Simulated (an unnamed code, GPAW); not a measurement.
# TlS3Br (model structure): convergence and level of theory in optics

How far do the settings move the optical read-outs of TlS3Br (model structure)? The structure is a model built here, which may or may not match a known phase. It was built so: All I replaced by Br and O replaced by S in the R3m structure of TlIO3. The cell is first relaxed with the unnamed code.

Calculated with GPAW 26.7.0; DFT, PBE, plane-wave PAW (GPAW data sets), scalar-relativistic, RPA, optical limit.

Report form: the programs' logs are mostly left out.

## (1) Starting point

It takes space group R3m (No. 160, trigonal). Conventional cell: a = 7.455 Å, b = 7.455 Å, c = 9.424 Å, α = 90.00°, β = 90.00°, γ = 120.00°. Nearest to Tl lie 3 S at 3.48 Å. Nearest to Br lie 3 S at 2.15 Å. Nearest to S lie 1 Br at 2.15 Å. All I replaced by Br and O replaced by S in the R3m structure of TlIO3. Farther neighbours and most contacts between anions are not listed.

## (2) Relaxation

Spectra hang on bond lengths, so the cell is first brought to its minimum.

This step: DFT, PBE, plane-wave PAW, default files, scalar-relativistic, relaxation (unnamed code).

input.yaml reads:

```yaml
crystal:
  lattice:
    - [3.7273484, 2.1519856, 3.14134488]
    - [-3.7273484, 2.1519856, 3.14134488]
    - [0.0, -4.30397121, 3.14134488]
  atoms:
    - { symbol: Tl, position: [0.00875085, 0.00875085, 0.00875085] }
    - { symbol: Br, position: [0.50186733, 0.50186733, 0.50186733] }
    - { symbol: S, position: [0.46189709, 0.46189709, 0.90328765] }
    - { symbol: S, position: [0.46189709, 0.90328765, 0.46189709] }
    - { symbol: S, position: [0.90328765, 0.46189709, 0.46189709] }
kpoints:
  mp_grid: { grid: [4, 4, 4] }
scf:
  occupations: { method: fermi_dirac, width: 0.05 }
hamiltonian:
  xc: pbe
output:
  forces: true
  stress: true
relax:
  f_tol: 0.02
  max_steps: 50
  cell: {}
```

Command:

```sh
> dft run input.yaml --threads 1 --pin off --max-ram 4096MiB --backend cpu --events-out ev --progress --plain --runs-dir out
```

The job ended after 79 s (1 thread of Arm Neoverse V2, shared host; peak memory 0.36 GiB).

The steps of the relaxation (22 of 23):

```
step  energy less that of the first step (eV)  largest force component (eV/Å)  pressure (GPa)  volume (Å³)
   1                                   0.0000                          1.2648            1.83       151.18
   2                                  -0.4113                          0.2047           -0.34       152.47
   3                                  -0.5560                          0.1186           -0.51       148.91
   4                                  -0.7379                          0.2928            0.52       139.88
   5                                  -0.8706                          0.4113            1.28       136.82
   6                                  -0.9885                          0.7008            1.95       137.97
   7                                  -1.3013                          1.9369            3.80       139.03
   8                                  -2.1083                          0.4561            5.92       140.52
   9                                  -2.7795                          0.3424            1.81       158.64
  10                                  -2.9084                          1.3495            1.49       178.56
  11                                  -3.0894                          0.8019            0.92       179.03
  13                                  -3.2339                          0.2334            0.09       177.67
  14                                  -3.2872                          0.2779           -0.06       172.85
  15                                  -3.3507                          0.3611            0.09       167.45
  16                                  -3.3813                          0.2456            0.66       163.54
  17                                  -3.3823                          0.1290           -0.16       168.48
  18                                  -3.4016                          0.0796            0.12       168.27
  19                                  -3.3348                          0.6221            0.31       166.33
  20                                  -3.4082                          0.0240            0.02       169.53
  21                                  -3.4091                          0.0155            0.02       170.86
  22                                  -3.4092                          0.0037            0.00       171.25
 23*                                  -3.4108                          0.0035            0.01       171.25
```

Relaxation steps marked * repeat the geometry before them on a plane-wave basis chosen anew for their cell, so energy and pressure can jump there. Other such steps can lie between the rows shown. Relaxation step 19 was tried and not accepted.

The run keeps the 6 symmetry operations that it works with, so distortions that break them were not tested.

```
conventional cell, symmetrised  before  after   change
                         a (Å)   7.455  7.704   +3.3 %
                         b (Å)   7.455  7.704   +3.3 %
                         c (Å)   9.424  9.996   +6.1 %
              volume (Å³/atom)   30.24  34.25  +13.3 %
```

The atoms that moved most (Å, as changes of fractional coordinates times the final cell):

```
atom      dx      dy      dz  length
 Br2   0.000   0.000   1.399   1.399
  S4  -1.096   0.633  -0.258   1.291
  S5   1.096   0.633  -0.258   1.291
  S3   0.000  -1.265  -0.258   1.291
 Tl1   0.000   0.000  -0.624   0.624
```

Final coordinates:

```cif
data_structure
_symmetry_space_group_name_H-M 'P 1'
_symmetry_Int_Tables_number 1
_cell_length_a 5.5574
_cell_length_b 5.5574
_cell_length_c 5.5574
_cell_angle_alpha 87.754
_cell_angle_beta 87.754
_cell_angle_gamma 87.754
_cell_volume 171.25
loop_
_atom_site_label
_atom_site_type_symbol
_atom_site_fract_x
_atom_site_fract_y
_atom_site_fract_z
_atom_site_occupancy
Tl1 Tl 0.94635 0.94635 0.94635 1
Br2 Br 0.64178 0.64178 0.64178 1
S3 S 0.34123 0.34123 0.06712 1
S4 S 0.34123 0.06712 0.34123 1
S5 S 0.06712 0.34123 0.34123 1
```

The relaxation ends with a largest force component of 0.0035 eV/Å and a pressure of 0.01 GPa.

## (3) Ground state

First the ground state: is it a metal or has it a gap?

This step: DFT, PBE, plane-wave PAW (GPAW data sets), scalar-relativistic, ground state (GPAW 26.7.0).

gs.py reads:

```python
from ase import Atoms
from ase.dft.bandgap import bandgap
from gpaw import GPAW, PW, FermiDirac

atoms = Atoms(['Tl', 'Br', 'S', 'S', 'S'],
              cell=[[3.85190443, 2.22389806, 3.33192196],
                    [-3.85190443, 2.22389806, 3.33192196],
                    [0.00000000, -4.44779612, 3.33192195]],
              scaled_positions=[[0.94635365, 0.94635365, 0.94635365],
                                [0.64177659, 0.64177659, 0.64177659],
                                [0.34122635, 0.34122635, 0.06711708],
                                [0.34122635, 0.06711708, 0.34122635],
                                [0.06711708, 0.34122635, 0.34122635]],
              pbc=[True, True, True])
atoms.calc = GPAW(mode=PW(400), xc='PBE', kpts={'size': (4, 4, 4), 'gamma': True},
                  occupations=FermiDirac(0.05), maxiter=150, txt='gs.txt')
print('energy (eV)', atoms.get_potential_energy())
print('Fermi level (eV)', atoms.calc.get_fermi_level())
print('valence electrons', atoms.calc.get_number_of_electrons())
print('gap (eV)', bandgap(atoms.calc, output=None)[0])
print('direct gap (eV)', bandgap(atoms.calc, direct=True, output=None)[0])
atoms.calc.write('gs.gpw')
```

Command:

```sh
> OMP_NUM_THREADS=1 python gs.py
```

Read-outs, printed or worked out from the files:

```
energy                 : -16.04 eV
Fermi energy           : 2.049 eV
gap on the k-mesh      : 1.600 eV
direct gap on the mesh : 1.742 eV
electrons              : 38
```

There is a gap, 1.60 eV on this mesh (points off the mesh can give less), so no carriers' term is needed.

## (4) Bands for the response

At the fixed density, many empty bands are solved on the mesh of the response, since the spectrum sums over them.

This step: DFT, PBE, plane-wave PAW (GPAW data sets), scalar-relativistic, bands at fixed density (GPAW 26.7.0).

nscf.py reads:

```python
from ase.dft.bandgap import bandgap
from gpaw import GPAW, FermiDirac

calc = GPAW('gs.gpw').fixed_density(kpts={'size': (6, 6, 6), 'gamma': True}, nbands=80, convergence={'bands': 74},
                                    occupations=FermiDirac(0.001), txt='nscf.txt')
print('gap (eV)', bandgap(calc, output=None)[0])
print('direct gap (eV)', bandgap(calc, direct=True, output=None)[0])
print('top band over the Fermi level (eV)', min(calc.get_eigenvalues(kpt=k)[73] for k in range(len(calc.get_ibz_k_points()))) - calc.get_fermi_level())
calc.write('full.gpw', mode='all')
```

Command:

```sh
> OMP_NUM_THREADS=1 python nscf.py
```

## (5) Dielectric function, RPA

Local fields let the induced charge screen the field inside the cell, which as a rule lowers ε, most along directions where the density is uneven.

This step: DFT, PBE, plane-wave PAW (GPAW data sets), scalar-relativistic, RPA, optical limit (GPAW 26.7.0).

df.py reads:

```python
from gpaw.response.df import DielectricFunction

df = DielectricFunction('full.gpw', frequencies={'type': 'nonlinear', 'domega0': 0.03, 'omega2': 8},
                        ecut=50,
                        eta=0.05,
                        nbands=74,
                        txt='df.txt')
for direction in ['x', 'z']:
    df.get_dielectric_function(xc='RPA', direction=direction, filename=f'df_{direction}.csv')
```

Command:

```sh
> OMP_NUM_THREADS=1 python df.py
```

Numbers from this step:

| Item | Value |
| --- | --- |
| electronic dielectric constant ε∞, mean over x, y and z (by symmetry where fewer were run) | 4.297 |
| centre of weight of the strongest loss peak in the window | 17.78 eV |

The Im ε has structure finer than the step of the table below, so its rows give means over 1 eV, whole bins alone (the curve runs from 0 to 23.0 eV). Peaks (eV: height): E ∥ x 3.4: 8.59, 8.0: 3.74, 9.0: 3.05, 10.2: 3.75; E ∥ z 5.5: 7.08, 6.5: 18.6, 8.8: 3.05.

Sum at mesh points, not converged in k; values under the direct gap are tails of Lorentzian lines. Im ε against photon energy; means over each step:

```
photon energy (eV)   E ∥ x   E ∥ z
                 1  0.0325  0.0254
                 2   0.776   0.598
                 3    5.27    2.68
                 4    2.93    2.58
                 5    1.01    4.44
                 6   0.845    4.08
                 7    1.70    2.17
                 8    3.28    1.42
                 9    2.47    2.34
                10    2.22   0.720
                11    1.67   0.677
                12    1.78   0.989
                13    1.71    1.16
                14    1.36    1.03
                15    1.21    1.27
                16   0.990   0.719
                17   0.539   0.770
                18   0.522   0.697
                19   0.417   0.687
                20   0.376   0.603
                21   0.329   0.530
                22   0.335   0.494
```

## (6) ALDA kernel

The adiabatic LDA kernel adds short-range exchange and correlation to the response; in crystals it binds no excitons.

This step: DFT, PBE, plane-wave PAW (GPAW data sets), scalar-relativistic, linear-response TDDFT with the ALDA kernel, optical limit (GPAW 26.7.0).

df.py, as its differences from that of step 5:

```diff
@@ -7,3 +7,3 @@
                         txt='df.txt')
-for direction in ['x', 'z']:
-    df.get_dielectric_function(xc='RPA', direction=direction, filename=f'df_{direction}.csv')
+for direction in ['x']:
+    df.get_dielectric_function(xc='ALDA', direction=direction, filename=f'df_{direction}.csv')
```

Command:

```sh
> OMP_NUM_THREADS=1 python df.py
```

Numbers from this step:

- electronic dielectric constant ε∞ along x: 4.612
- centre of weight of the strongest loss peak in the window: 17.68 eV

The Im ε has structure finer than the step of the table below, so its rows give means over 0.5 eV, whole bins alone (the curve runs from 0 to 23.0 eV). Peaks (eV: height): base run 3.38: 8.59, 7.97: 3.74, 8.96: 3.05, 10.24: 3.75; ALDA kernel 3.38: 9.58, 7.91: 4.28, 8.89: 3.72, 10.17: 3.57, 11.71: 2.40.

The runs together. The Im ε by photon energy; means over each step:

```
photon energy (eV)  base run  ALDA kernel
               0.5    0.0120       0.0129
               1.0    0.0296       0.0320
               1.5    0.0848       0.0915
               2.0     0.699        0.743
               2.5      2.35         2.59
               3.0      5.22         5.78
               3.5      6.82         7.13
               4.0      2.26         2.06
               4.5      1.09         1.11
               5.0      1.01         1.05
               5.5     0.861        0.922
               6.0     0.756         1.19
               6.5     0.947         1.05
               7.0      1.47         2.00
               7.5      3.11         3.66
               8.0      3.51         4.09
               8.5      2.53         2.87
               9.0      2.66         3.10
               9.5      2.10         2.16
              10.0      2.00         2.59
              10.5      2.76         2.19
              11.0      1.49         1.56
              11.5      1.50         1.98
              12.0      1.83         2.09
              12.5      1.86         1.97
              13.0      1.76         1.67
              13.5      1.36         1.48
              14.0      1.45         1.47
              14.5      1.22         1.14
              15.0      1.19         1.15
              15.5      1.26         1.25
              16.0     0.995        0.823
              16.5     0.642        0.556
              17.0     0.533        0.497
              17.5     0.519        0.496
              18.0     0.515        0.490
              18.5     0.478        0.406
              19.0     0.413        0.369
              19.5     0.406        0.373
              20.0     0.379        0.354
              20.5     0.343        0.325
              21.0     0.324        0.315
              21.5     0.334        0.333
              22.0     0.331        0.326
              22.5     0.339        0.330
```

ε∞ along x goes from 4.36 to 4.61 and the centre of weight of the strongest loss peak goes from 17.8 to 17.7 eV.

## (7) One more variant

In this try the input is made faulty on purpose, to show what that does.

This step: DFT, PBE, plane-wave PAW (GPAW data sets), scalar-relativistic, RPA, optical limit (GPAW 26.7.0).

df.py reads:

```python
from gpaw.response.df import DielectricFunction

df = DielectricFunction('full.gpw', frequencies={'type': 'nonlinear', 'domega0': 0.03, 'omega2': 8},
                        ecut=50,
                        eta=2.0,
                        nbands=74,
                        txt='df.txt')
for direction in ['x']:
    df.get_dielectric_function(xc='RPA', direction=direction, filename=f'df_{direction}.csv')
```

Command:

```sh
> OMP_NUM_THREADS=1 python df.py
```

The run finished. A setting was moved off its sound value on purpose, so it serves as a test and not as the result.

The fault put into the input: a broadening of electronvolts.

The base run's input doesn't have this fault.

ε∞ along x goes from 4.36 to 3.74 and the centre of weight of the strongest loss peak goes from 17.8 to 18.9 eV. The lines are 2 eV wide here and 0.05 eV there, which moves peaks by itself.

The Im ε has structure finer than the step of the table below, so its rows give means over 0.5 eV, whole bins alone (the curve runs from 0 to 23.0 eV). Peaks (eV: height): sound run 3.38: 8.59, 7.97: 3.74, 8.96: 3.05, 10.24: 3.75; this run 8.64: 1.76.

The runs together. Im ε against photon energy; means over each step:

```
photon energy (eV)  sound run  this run
               0.5     0.0120     0.226
               1.0     0.0296     0.467
               1.5     0.0848     0.734
               2.0      0.699      1.02
               2.5       2.35      1.30
               3.0       5.22      1.51
               3.5       6.82      1.61
               4.0       2.26      1.61
               4.5       1.09      1.54
               5.0       1.01      1.47
               5.5      0.861      1.44
               6.0      0.756      1.44
               6.5      0.947      1.50
               7.0       1.47      1.58
               7.5       3.11      1.67
               8.0       3.51      1.73
               8.5       2.53      1.76
               9.0       2.66      1.75
               9.5       2.10      1.73
              10.0       2.00      1.68
              10.5       2.76      1.63
              11.0       1.49      1.57
              11.5       1.50      1.51
              12.0       1.83      1.45
              12.5       1.86      1.39
              13.0       1.76      1.33
              13.5       1.36      1.26
              14.0       1.45      1.19
              14.5       1.22      1.12
              15.0       1.19      1.04
              15.5       1.26     0.965
              16.0      0.995     0.886
              16.5      0.642     0.809
              17.0      0.533     0.738
              17.5      0.519     0.675
              18.0      0.515     0.622
              18.5      0.478     0.576
              19.0      0.413     0.535
              19.5      0.406     0.501
              20.0      0.379     0.471
              20.5      0.343     0.445
              21.0      0.324     0.423
              21.5      0.334     0.404
              22.0      0.331     0.388
              22.5      0.339     0.374
```

## (8) Fewer bands

The geometry of step 5 again, with the band count changed.

How many empty bands does the window need?

df.py, as its differences from that of step 7:

```diff
@@ -4,4 +4,4 @@
                         ecut=50,
-                        eta=2.0,
-                        nbands=74,
+                        eta=0.05,
+                        nbands=37,
                         txt='df.txt')
```

Command:

```sh
> OMP_NUM_THREADS=1 python df.py
```

This step gave:

```
electronic dielectric constant ε∞ along x                 : 4.265
centre of weight of the strongest loss peak in the window : 4.254 eV
```

The runs together. Table of Im ε by photon energy; read off at these points:

```
photon energy (eV)  base run  fewer bands
              0.00         0            0
              0.50    0.0118       0.0117
              1.00    0.0288       0.0286
              1.50    0.0712       0.0708
              2.00     0.661        0.657
              2.50      2.68         2.65
              3.00      5.15         5.11
              3.38      8.48         8.35
              3.50      6.63         6.62
              3.59      7.14         7.16
              4.00      2.16         2.23
              4.50      1.13         1.13
              5.00     0.888        0.910
              5.50     0.798        0.802
              6.00     0.836        0.788
              6.50     0.859        0.764
              7.00      1.50         1.36
              7.50      3.20            -
              8.00      3.62            -
              8.50      2.33            -
              9.00      2.97            -
              9.50      2.15            -
             10.00      1.72            -
             10.24      3.72            -
             10.50      2.93            -
             11.00      1.38            -
             11.50      1.41            -
             12.00      1.78            -
             12.50      1.92            -
             13.00      1.75            -
             13.50      1.30            -
             14.00      1.54            -
             14.50      1.23            -
             15.00      1.29            -
             15.50      1.37            -
             16.00     0.983            -
             16.50     0.630            -
             17.00     0.546            -
             17.50     0.526            -
             18.00     0.503            -
             18.50     0.482            -
             19.00     0.415            -
             19.50     0.409            -
             20.00     0.382            -
             20.50     0.342            -
             21.00     0.322            -
             21.50     0.338            -
             22.00     0.331            -
             22.50     0.336            -
             23.00     0.356            -
```

ε∞ along x goes from 4.36 to 4.27.

(Continued in part 2 of 2.)

[Machine, clock and banner lines and Python warnings are left out of the logs.]

[Logs are printed without paths, hosts, clocks, repeated set-up lines and the standing remarks that a program may print on its own settings, such as how far it seeks lower states.]

[Hosts, paths, dates, database ids (printed as entryN), source tags and the programs' standing remarks are cut or masked in the printed files.]
